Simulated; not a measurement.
**Preparing MgSc2S4 (Fd-3m) as a host crystal**

Before any defect goes in: MgSc2S4 (Fd-3m) at rest, and how it screens a charge.

Main program and level: unnamed code; plane-wave PAW DFT, PBEsol; relaxation of the host's cell and atoms, in the first sound run; inputs show where later runs differ.

## Step 1: Set-up

It takes space group Fd-3m (No. 227, cubic). Conventional cell: a = 10.671 Å, b = 10.671 Å, c = 10.671 Å, α = 90.00°, β = 90.00°, γ = 90.00°. Mg has 4 S at 2.45 Å nearest. Nearest to Sc lie 6 S at 2.59 Å. S has 1 Mg at 2.45 Å and 3 Sc at 2.59 Å nearest. Farther neighbours and most contacts between anions are not listed.

## Step 2: Host cell relaxation

Cell and atoms are relaxed together, until forces and stress fall under their thresholds.

Input file cell/input.yaml:

```yaml
crystal:
  lattice:
    - [0.0, 5.3353645, 5.3353645]
    - [5.3353645, 0.0, 5.3353645]
    - [5.3353645, 5.3353645, 0.0]
  atoms:
    - { symbol: Mg, position: [0.0, 0.0, 0.0] }
    - { symbol: Mg, position: [0.25, 0.25, 0.25] }
    - { symbol: Sc, position: [0.625, 0.625, 0.625] }
    - { symbol: Sc, position: [0.625, 0.625, 0.125] }
    - { symbol: Sc, position: [0.625, 0.125, 0.625] }
    - { symbol: Sc, position: [0.125, 0.625, 0.625] }
    - { symbol: S, position: [0.85204709, 0.38265097, 0.38265097] }
    - { symbol: S, position: [0.86734903, 0.86734903, 0.86734903] }
    - { symbol: S, position: [0.39795291, 0.86734903, 0.86734903] }
    - { symbol: S, position: [0.38265097, 0.38265097, 0.85204709] }
    - { symbol: S, position: [0.38265097, 0.38265097, 0.38265097] }
    - { symbol: S, position: [0.86734903, 0.39795291, 0.86734903] }
    - { symbol: S, position: [0.86734903, 0.86734903, 0.39795291] }
    - { symbol: S, position: [0.38265097, 0.85204709, 0.38265097] }
basis:
  ecutwfc: 420
  xc_grid: 2
hamiltonian:
  xc: pbesol
kpoints:
  mp_grid: { grid: [5, 5, 5] }
scf:
  occupations: { method: fixed }
  max_iter: 100
relax:
  f_tol: 0.005
  max_steps: 60
  cell: {}
output:
  forces: true
  stress: true
checkpoint:
  write: "../cell.run"
  compress: false
  write_wavefunctions: false
  write_every: 100000
```

Command:

```
$ dft run input.yaml --threads 4 --pin off --max-ram 7536MiB --backend cpu --events-out ev --progress --plain --runs-dir out
```

Numbers of over 12 decimals in the logs are rounded to 6 here.

Log:

```text
[... repeated set-up lines and file paths are left out, and long positions are rounded to six places ...]
Engine: dft, aarch64-unknown-linux-gnu
Pseudopotentials: kind: paw
Pseudopotential: Mg, paw, valence charge 10, recommended cutoff 420 eV (normal), Mg.paw
Pseudopotential: Sc, paw, valence charge 11, recommended cutoff 420 eV (normal), Sc.paw
Pseudopotential: S, paw, valence charge 6, recommended cutoff 420 eV (normal), S.paw
Functional definition: PBEsol
  exchange = pbesol_x
  correlation = pbesol_c
Crystal: 14 atoms, lattice volume = 303.754 Å³
Basis set: ecut = 420 eV, 5961 PW (Γ), exchange–correlation on 108×108×108 points (8 copies of the dense FFT grid, shifted against one another)
Bands: 70, of which v1, the nominal top of the filled ones, is band 56 counted from 1 (55 counted from 0)
Symmetry: 48 space group operations
Space group: Fd-3m (ITA 227), of the structure as read, at distance tolerance 6.7e-5 Å
k-points: 10 of 125
Non-local potential: Mg, projectors of the file, l = 0: 3, l = 1: 2, l = 2: 1
Non-local potential: Sc, projectors of the file, l = 0: 3, l = 1: 2, l = 2: 3, l = 3: 1
Non-local potential: S, projectors of the file, l = 0: 2, l = 1: 2, l = 2: 2
PAW form: soft (Blöchl's): semilocal exchange-correlation on the pseudo side does not see the compensation charge
PAW frozen core: Mg, regenerated for the run's functional, and the local potential with it (the file was generated under x = pbe(κ = 0.804, μ = 0.219515), c = pbe(β = 0.066725))
PAW frozen core: Sc, regenerated for the run's functional, and the local potential with it (the file was generated under x = pbe(κ = 0.804, μ = 0.219515), c = pbe(β = 0.066725))
PAW frozen core: S, regenerated for the run's functional, and the local potential with it (the file was generated under x = pbe(κ = 0.804, μ = 0.219515), c = pbe(β = 0.066725))
PAW one-centre angular grid: Mg, 110 points (default); XC on 64 Gauss nodes
PAW one-centre angular grid: Sc, 590 points (default); XC on 64 Gauss nodes
PAW one-centre angular grid: S, 110 points (default); XC on 64 Gauss nodes
Initial density: superposition of atomic densities (neutral atoms: chi_scale 0, normalization atom), corrected by the library's trained network
Initial wavefunctions: pseudopotential atomic-orbital guess
Functional: x = pbesol(κ = 0.804, μ = 0.123457), c = pbesol(β = 0.046)
SCF iter   1: F=—  HF=-19374.255614 eV  |F-HF|=—  |Δ(HF+E_count)|=         —  Δρ=4.46e-3  dr2=1.05e-1  ethr=1.77e-3  ⟨swp⟩=4.9  Hψ=2227  notcnv=0  defer=110
preconditioner: auto → Resta (q_TF=auto, 2.310 Å⁻¹)  ε∞=6.3  [insulator: Δε(μ)=1.394 eV  Ē_g=7.417 eV  n_scr=58 (ndim 8)  ℏωp=17.0 eV  f_vac=0.023  ε∞_Penn≈6.3]
SCF iter   2: F=—  HF=-19374.230168 eV  |F-HF|=—  |Δ(HF+E_count)|=   2.54e-2  Δρ=1.97e-3  dr2=1.49e-2  ethr=9.37e-5  ⟨swp⟩=2.0  Hψ=1071  notcnv=0  defer=115
SCF iter   3: F=—  HF=-19374.226783 eV  |F-HF|=—  |Δ(HF+E_count)|=   3.38e-3  Δρ=6.82e-4  dr2=1.99e-3  ethr=1.33e-5  ⟨swp⟩=3.1  Hψ=1086  notcnv=0  defer=85
automatic band count: iteration 3 solves 67 bands in place of 70: the levels show a gap, and the empty bands left out lie too high to hold charge; the band table lists the bands solved (type scf.n_extra_bands for more)
SCF iter   4: F=—  HF=-19374.226730 eV  |F-HF|=—  |Δ(HF+E_count)|=   5.30e-5  Δρ=2.23e-4  dr2=1.66e-4  ethr=1.77e-6  ⟨swp⟩=2.0  Hψ=920  notcnv=0  defer=79
SCF iter   5: F=—  HF=-19374.226836 eV  |F-HF|=—  |Δ(HF+E_count)|=   1.06e-4  Δρ=4.13e-5  dr2=7.71e-6  ethr=1.48e-7  ⟨swp⟩=2.0  Hψ=973  notcnv=0  defer=68
SCF iter   6: F=—  HF=-19374.226762 eV  |F-HF|=—  |Δ(HF+E_count)|=   7.37e-5  Δρ=1.28e-5  dr2=8.93e-7  ethr=6.88e-9  ⟨swp⟩=2.0  Hψ=1003  notcnv=0  defer=62
SCF iter   7: F=-19374.226763 eV  HF=-19374.226763 eV  |F-HF|=4.65e-8  |Δ(HF+E_count)|=   7.67e-7  Δρ=3.32e-6  dr2=4.76e-8  ethr=8.93e-11  ⟨swp⟩=3.0  Hψ=2746  notcnv=0
SCF 1 converged in 7 iterations: F = -19374.226763 eV  dr2 = 4.76e-8
  greatest PAW one-centre occupation: 1.000 electrons in one spin orbital (limit 2), on the Mg atom at site 1 (counted from 0), in its partial waves of l = 0
relax step   1: F+E_penalty+E_count = -19374.22676316 eV  Δ(F+E_penalty+E_count) = +0.000e0 eV  max|allowed force component| = 1.226e-1 eV/Å  Δτ_max = 0.0000 Å  P = -2.060 GPa  Ω = 303.754 Å³  (7 SCF iters, dr2 threshold 1.00e-7 eV, accepted)
[... the SCF cycles and remarks between the steps are left out from here to the last step ...]
relax step   2: F+E_penalty+E_count = -19374.26928319 eV  Δ(F+E_penalty+E_count) = -4.252e-2 eV  max|allowed force component| = 1.171e-1 eV/Å  Δτ_max = 0.0199 Å  P = +0.807 GPa  Ω = 294.020 Å³  energy of the carried Pulay correction = +3.706e-4 eV  (6 SCF iters, dr2 threshold 1.40e-6 eV, accepted)
relax step   3: F+E_penalty+E_count = -19374.28394599 eV  Δ(F+E_penalty+E_count) = -1.466e-2 eV  max|allowed force component| = 6.875e-3 eV/Å  Δτ_max = 0.0127 Å  P = -0.016 GPa  Ω = 296.144 Å³  energy of the carried Pulay correction = +2.887e-4 eV  (5 SCF iters, dr2 threshold 1.40e-6 eV, accepted)
relax step   4: F+E_penalty+E_count = -19374.28398575 eV  Δ(F+E_penalty+E_count) = -3.976e-5 eV  max|allowed force component| = 2.096e-4 eV/Å  Δτ_max = 0.0008 Å  P = +0.002 GPa  Ω = 296.132 Å³  energy of the carried Pulay correction = +2.892e-4 eV  (5 SCF iters, dr2 threshold 2.95e-9 eV, accepted)
Initial wavefunctions: pseudopotential atomic-orbital guess (no wavefunctions were taken with the density)
iter 1 solved again at ethr=2.00e-8 eV; its pass at ethr=3.10e-3 eV (dr2=2.24e-5 eV) is discarded
SCF iter   1: F=—  HF=-19374.283775 eV  |F-HF|=—  |Δ(HF+E_count)|=         —  Δρ=1.55e-5  dr2=9.33e-8  ethr=2.00e-8  ⟨swp⟩=3.0  Hψ=4070  notcnv=0  defer=116
SCF iter   2: F=—  HF=-19374.283702 eV  |F-HF|=—  |Δ(HF+E_count)|=   7.31e-5  Δρ=8.02e-6  dr2=2.87e-8  ethr=8.33e-11  ⟨swp⟩=2.0  Hψ=1134  notcnv=0  defer=111
SCF iter   3: F=—  HF=-19374.283702 eV  |F-HF|=—  |Δ(HF+E_count)|=   2.97e-8  Δρ=1.17e-6  dr2=3.75e-9  ethr=2.56e-11  ⟨swp⟩=2.7  Hψ=1162  notcnv=0  defer=111
SCF iter   4: F=—  HF=-19374.283702 eV  |F-HF|=—  |Δ(HF+E_count)|=  4.11e-10  Δρ=2.17e-7  dr2=1.81e-10  ethr=3.35e-12  ⟨swp⟩=2.7  Hψ=1142  notcnv=0  defer=111
SCF iter   5: F=-19374.283702 eV  HF=-19374.283702 eV  |F-HF|=3.27e-11  |Δ(HF+E_count)|=  1.56e-10  Δρ=7.34e-8  dr2=2.77e-11  ethr=1.00e-12  ⟨swp⟩=4.0  Hψ=2135  notcnv=0
SCF 5 converged in 5 iterations: F = -19374.283702 eV  dr2 = 2.77e-11
relax step   5: F+E_penalty+E_count = -19374.28370213 eV  Δ(F+E_penalty+E_count) = +2.836e-4 eV  max|allowed force component| = 2.021e-4 eV/Å  Δτ_max = 0.0000 Å  P = +0.002 GPa  Ω = 296.132 Å³  stress off target by 2.12e-3 GPa  SCF on the basis re-selected at this cell (its energy is not comparable with the rows above)  (5 SCF iters)
basis re-selected at this cell: Δ(F+E_penalty+E_count) = +2.836e-4 eV, ΔP = +0.000 GPa vs the last step (what re-selecting the basis moved, of the pressure what is left beyond the Pulay correction that the steps carried, after the strain that the cell walked [...]
SCF converged after 5 iterations
Free energy (F): -19374.283702 eV
Harris-Foulkes:  -19374.283702 eV  (|F-HF|=3.27e-11)
Internal energy: -19374.283702 eV  (E = F + TS)
E sigma→0 (E₀):  -19374.283702 eV
Fermi energy:    5.926644 eV
--- Per-component energies (eV) ---
  E_band       = -1455.525326
  E_kinetic    = 2060.788096
  E_local      = -8359.571100  (includes V_loc(G=0)·N_el)
  E_nonlocal   = 743.481360
  E_hartree    = 2975.471474
  E_xc         = -1249.600424
  E_vxc        = -1300.546664  (∫ρ·V_xc dr)
  E_paw        = -8960.174052  (= ΣΔE_a)
  E_vpaw       = -550.620174  (= ΣTr[D̂ρ^β])
  E_aug_tail   = 0.000048  (compensation charges beyond the density's cutoff)
  E_ewald      = -6585.808522
  E_core_change = 1.129419  (= ΣΔE_core)
  E_smearing   = -0.000000  (= −TS)
  E_closure    = -0.000000  (closes the sum)
  Σ components = -19374.283702   (vs F -19374.283702, Δ=0.00e0)
--- Forces (eV/Å), atoms counted from 1 ---
  atom   1  Mg    -0.00000000     0.00000000     0.00000000
  atom   2  Mg     0.00000000    -0.00000000    -0.00000000
  atom   3  Sc     0.00000000     0.00000000    -0.00000000
  atom   4  Sc     0.00000000    -0.00000000    -0.00000000
  atom   5  Sc     0.00000000    -0.00000000     0.00000000
  atom   6  Sc     0.00000000    -0.00000000     0.00000000
  atom   7  S      0.00020207    -0.00020207    -0.00020207
  atom   8  S     -0.00020207    -0.00020207    -0.00020207
  atom   9  S     -0.00020207     0.00020207     0.00020207
  atom  10  S     -0.00020207    -0.00020207     0.00020207
  atom  11  S      0.00020207     0.00020207     0.00020207
  atom  12  S      0.00020207    -0.00020207     0.00020207
  atom  13  S      0.00020207     0.00020207    -0.00020207
  atom  14  S     -0.00020207     0.00020207    -0.00020207
  max |Σ_I F_I| component: 1.63e-17 eV/Å
--- Stress (GPa, compression-positive) ---
        0.002120      -0.000000       0.000000
       -0.000000       0.002120      -0.000000
       -0.000000      -0.000000       0.002120
  P = ⅓ Tr σ = 0.0021 GPa (0.021 kbar)
--- Relaxed structure (4 steps of the walk, 4 accepted, 1 SCFs on fresh bases) ---
  F+E_penalty+E_count = -19374.28370213 eV   max|allowed force component| = 2.021e-4 eV/Å   (the final SCF, on the basis selected at the relaxed cell)
  cell:  # Å, volume = 296.1316 Å³
    - [0, 5.290357, 5.290357]
    - [5.290357, 0, 5.290357]
    - [5.290357, 5.290357, 0]
  atoms:
    - { symbol: Mg, position: [4.728273253564602e-19, 0, -1.8542959574608684e-19] }
    - { symbol: Mg, position: [0.25, 0.25, 0.25] }
    - { symbol: Sc, position: [0.625, 0.625, 0.625] }
    - { symbol: Sc, position: [0.625, 0.625, 0.125000] }
    - { symbol: Sc, position: [0.625, 0.125000, 0.625] }
    - { symbol: Sc, position: [0.125000, 0.625, 0.625] }
    - { symbol: S, position: [0.850752, 0.383083, 0.383083] }
    - { symbol: S, position: [0.866917, 0.866917, 0.866917] }
    - { symbol: S, position: [0.399248, 0.866917, 0.866917] }
    - { symbol: S, position: [0.383083, 0.383083, 0.850752] }
    - { symbol: S, position: [0.383083, 0.383083, 0.383083] }
    - { symbol: S, position: [0.866917, 0.399248, 0.866917] }
    - { symbol: S, position: [0.866917, 0.866917, 0.399248] }
    - { symbol: S, position: [0.383083, 0.850752, 0.383083] }
```

Run time: 15 s. Hardware: 4 threads of Arm Neoverse V1, shared host; peak memory 0.94 GiB.

The steps of the relaxation:

```
step  energy less that of the first step (eV)  largest force component (eV/Å)  pressure (GPa)  volume (Å³)
   1                                   0.0000                          0.1226           -2.06       303.75
   2                                  -0.0425                          0.1171            0.81       294.02
   3                                  -0.0572                          0.0069           -0.02       296.14
   4                                  -0.0572                          0.0002            0.00       296.13
  5*                                  -0.0569                          0.0002            0.00       296.13
```

Relaxation steps marked * repeat the geometry before them on a plane-wave basis chosen anew for their cell, so energy and pressure can jump there.

Forces are held to the 48 operations that the run works with; a distortion that breaks them can't arise in this run.

```
conventional cell, symmetrised  before   after  change
                         a (Å)  10.671  10.581  -0.8 %
                         b (Å)  10.671  10.581  -0.8 %
                         c (Å)  10.671  10.581  -0.8 %
              volume (Å³/atom)   21.70   21.15  -2.5 %
```

This step gave:

```yaml
pressure: 0.002120 GPa
```

The relaxation ends with a largest force component of 2.0e-4 eV/Å and a pressure of 0.00 GPa.

## Step 3: Dielectric tensors of the host

The response to a uniform electric field gives the electronic dielectric tensor.

This step: plane-wave PAW DFPT, PBEsol; dielectric tensors, Born charges and zone-centre modes of the host.

Input file eps/input.yaml:

```yaml
crystal:
  lattice:
    - [0.0, 5.2903565413, 5.2903565413]
    - [5.2903565413, 0.0, 5.2903565413]
    - [5.2903565413, 5.2903565413, 0.0]
  atoms:
    - { symbol: Mg, position: [0.0, 0.0, 0.0] }
    - { symbol: Mg, position: [0.25, 0.25, 0.25] }
    - { symbol: Sc, position: [0.625, 0.625, 0.625] }
    - { symbol: Sc, position: [0.625, 0.625, 0.125] }
    - { symbol: Sc, position: [0.625, 0.125, 0.625] }
    - { symbol: Sc, position: [0.125, 0.625, 0.625] }
    - { symbol: S, position: [0.8507516471, 0.3830827843, 0.3830827843] }
    - { symbol: S, position: [0.8669172157, 0.8669172157, 0.8669172157] }
    - { symbol: S, position: [0.3992483529, 0.8669172157, 0.8669172157] }
    - { symbol: S, position: [0.3830827843, 0.3830827843, 0.8507516471] }
    - { symbol: S, position: [0.3830827843, 0.3830827843, 0.3830827843] }
    - { symbol: S, position: [0.8669172157, 0.3992483529, 0.8669172157] }
    - { symbol: S, position: [0.8669172157, 0.8669172157, 0.3992483529] }
    - { symbol: S, position: [0.3830827843, 0.8507516471, 0.3830827843] }
basis:
  ecutwfc: 420
hamiltonian:
  xc: pbesol
kpoints:
  mp_grid: { grid: [4, 4, 4] }
scf:
  occupations: { method: fixed }
  max_iter: 100
phonons:
  method: dfpt
  dielectric: true
  rigid_motions: translations
```

Log:

```text
[...]
Crystal: 14 atoms, lattice volume = 296.132 Å³
Basis set: ecut = 420 eV, 5817 PW (Γ), exchange–correlation on 120×120×120 points (8 copies of the dense FFT grid, shifted against one another)
Bands: 70, of which v1, the nominal top of the filled ones, is band 56 counted from 1 (55 counted from 0)
Symmetry: 48 space group operations
k-points: 24 of 64 (irreducible under 2 space group operations, time reversal used)
[...]
SCF iter   1: F=—  HF=-19374.310952 eV  |F-HF|=—  |Δ(HF+E_count)|=         —  Δρ=4.54e-3  dr2=1.04e-1  ethr=1.77e-3  ⟨swp⟩=4.9  Hψ=5744  notcnv=0  defer=254
[...]
SCF iter  10: F=-19374.282172 eV  HF=-19374.282172 eV  |F-HF|=7.28e-12  |Δ(HF+E_count)|=  3.64e-11  Δρ=5.95e-8  dr2=2.02e-11  ethr=1.00e-12  ⟨swp⟩=14.5  Hψ=9733  notcnv=0
SCF 1 converged in 10 iterations: F = -19374.282172 eV  dr2 = 2.02e-11
[...]
NSCF: frozen V_eff on 1 k-points
DFPT response loops at Γ: preconditioner auto → Resta (q_TF=auto, 2.320 Å⁻¹)  ε∞=6.4 (no band partly filled); β = 1.00, the filter's whole step (`scf.mixing.beta` (0.50) is not read by the response loops at its default; [...]
── the response to a field inside a basis, on 4×4×4 k-points: an SCF that follows is theirs, and a resumed run solves both again ──
Bands: 57, of which v1, the nominal top of the filled ones, is band 56 counted from 1 (55 counted from 0)
k-points: 10 of 64 (irreducible under 12 space group operations)
[...]
Eigensolver: Dense (10 Hₖ)
SCF iter   1: F=—  HF=-19373.385178 eV  |F-HF|=—  |Δ(HF+E_count)|=         —  Δρ=5.94e-4  dr2=5.57e-4  ethr=1.00e-1
[...]
SCF iter   5: F=-19373.385329 eV  HF=-19373.385329 eV  |F-HF|=1.79e-8  |Δ(HF+E_count)|=   2.07e-7  Δρ=4.72e-6  dr2=9.24e-8  ethr=4.91e-10
SCF 1 converged in 5 iterations: F = -19373.385329 eV  dr2 = 9.24e-8
[...]
SCF converged after 10 iterations
Free energy (F): -19374.282172 eV
[...]
Internal energy: -19374.282172 eV  (E = F + TS)
E sigma→0 (E₀):  -19374.282172 eV
Fermi energy:    5.926908 eV
[...]
--- Band table (eV; the first three rows and the last of 24) ---
[...]
[... further k-points left out ...]
--- Phonons (Γ-DFPT): 3 representative perturbations + reference, on 24 of 64 k-points (Σ response iterations 11) ---
  k mesh reduced under 2 symmetry operations, with k and −k counted as one. Each operation leaves every solved perturbation unchanged. A smaller set is not considered because the run solves the response to a homogeneous field
  ASR residual: 2.494e-5 → 0.000e0 eV/Å²; symmetrization residual: 1.093e-5 eV/Å²
  ASR residual per site (eV/Å²): 2.01e-5 2.01e-5 2.49e-5 2.49e-5 2.49e-5 2.49e-5 1.29e-6 1.29e-6 1.29e-6 1.29e-6 1.29e-6 1.29e-6 1.29e-6 1.29e-6
  Γ frequencies (cm⁻¹): 0.00 0.00 0.00 86.46 86.46 86.46 123.78 123.78 123.78 139.10 139.10 182.36 182.36 182.36 199.37 199.37 199.37 208.62 208.62 227.14 227.14 227.14 236.48 236.48 236.48 261.83 261.83 266.65 266.65 266.65 277.31 305.94 305.94 305.94 346.91 [...]
  ε∞ (high-frequency dielectric tensor):
        6.609597    -0.000000     0.000000
       -0.000000     6.609597     0.000000
        0.000000     0.000000     6.609597
  ε⁰ (static dielectric tensor: ions relaxed, cell fixed):
       15.674257     0.000000     0.000000
        0.000000    15.674257     0.000000
        0.000000     0.000000    15.674257
  ε⁰ − ε∞ (ionic part):
        9.064660     0.000000     0.000000
        0.000000     9.064660     0.000000
        0.000000     0.000000     9.064660
  softest optical mode at Γ: 86.46 cm⁻¹; the repairs (sum rule, projections) moved no ω² at Γ by more than (2.32 cm⁻¹)²
  Born effective charges Z* (e; rows j = field, columns β = displacement):
    site 0:
         2.44040   -0.00000   -0.00000
         0.00000    2.44040   -0.00000
        -0.00000    0.00000    2.44040
    site 1:
         2.44040   -0.00000   -0.00000
         0.00000    2.44040   -0.00000
        -0.00000    0.00000    2.44040
    site 2:
         3.63673    0.92336    0.92336
         0.92336    3.63673    0.92336
         0.92336    0.92336    3.63673
    site 3:
         3.63673    0.92336   -0.92336
         0.92336    3.63673   -0.92336
        -0.92336   -0.92336    3.63673
    site 4:
         3.63673   -0.92336    0.92336
        -0.92336    3.63673   -0.92336
         0.92336   -0.92336    3.63673
    site 5:
         3.63673   -0.92336   -0.92336
        -0.92336    3.63673    0.92336
        -0.92336    0.92336    3.63673
    site 6:
        -2.42847   -0.05731   -0.05731
        -0.05731   -2.42847    0.05731
        -0.05731    0.05731   -2.42847
    site 7:
        -2.42847    0.05731    0.05731
         0.05731   -2.42847    0.05731
         0.05731    0.05731   -2.42847
    site 8:
        -2.42847   -0.05731   -0.05731
        -0.05731   -2.42847    0.05731
        -0.05731    0.05731   -2.42847
    site 9:
        -2.42847    0.05731   -0.05731
         0.05731   -2.42847   -0.05731
        -0.05731   -0.05731   -2.42847
    site 10:
        -2.42847    0.05731    0.05731
[...]
site 11:
[...]
site 12:
[...]
site 13:
[...]
Z* charge neutrality: 4.402e-3 e pre-enforcement
  solved inside a basis spanned on kpoints, on 4×4×4 k-points, its susceptibility summed on 8×8×8: ε∞ is read to err by 2.6e-2, Z* by 2.0e-2 e (field_mesh: kpoints solves on kpoints); Z* is corrected for what the basis lacks
  optical modes at Γ without the LO–TO term, one row a degenerate level:
      ω (cm⁻¹)  modes    IR ((D/Å)²/amu)
[...]
optical modes at Γ + LO–TO along q̂ = [1.0000, 0.0000, 0.0000]:
      ω (cm⁻¹)  modes    IR ((D/Å)²/amu)
[...]
optical modes at Γ + LO–TO along q̂ = [0.0000, 1.0000, 0.0000]:
      ω (cm⁻¹)  modes    IR ((D/Å)²/amu)
[...]
optical modes at Γ + LO–TO along q̂ = [0.0000, 0.0000, 1.0000]:
      ω (cm⁻¹)  modes    IR ((D/Å)²/amu)
[...]
236.48      3             0.0000
        261.83      2             0.0000
        266.65      3             0.0000
        277.31      1             0.0000
        286.17      1             8.2091
        305.94      2             9.0672
        316.68      1             5.1046
        346.91      3             0.0000
        347.98      2            35.6289
        351.40      1             0.0000
        362.15      1             0.0000
        408.24      1            62.5666
```

Wall time 2.9 min (4 threads); peak memory 2.8 GiB.

Reading the cycles: dr2 is the Hartree energy of the density residual (eV), the measure of convergence; HF is the Harris–Foulkes estimate of the energy, which meets the free energy F at convergence.

Electronic dielectric tensor:

```
6.61 0.00 0.00
0.00 6.61 0.00
0.00 0.00 6.61
```

Static dielectric tensor:

```
15.67  0.00  0.00
 0.00 15.67  0.00
 0.00  0.00 15.67
```

The electronic dielectric tensor is isotropic, 6.61. The static dielectric tensor is isotropic, 15.67.

(Continued in part 2 of 3.)

[Logs are printed without paths, hosts, clocks, repeated set-up lines and the standing remarks that a program may print on its own settings, such as how far it seeks lower states.]

[Hosts, paths, dates, database ids (printed as entryN), source tags and the programs' standing remarks are cut or masked in the printed files.]

[Runs of the host that timed out are not shown.]

[For some hosts the program warned that the k-mesh of the response run may be too coarse for force constants and the static dielectric constant; such warnings are not always shown.]
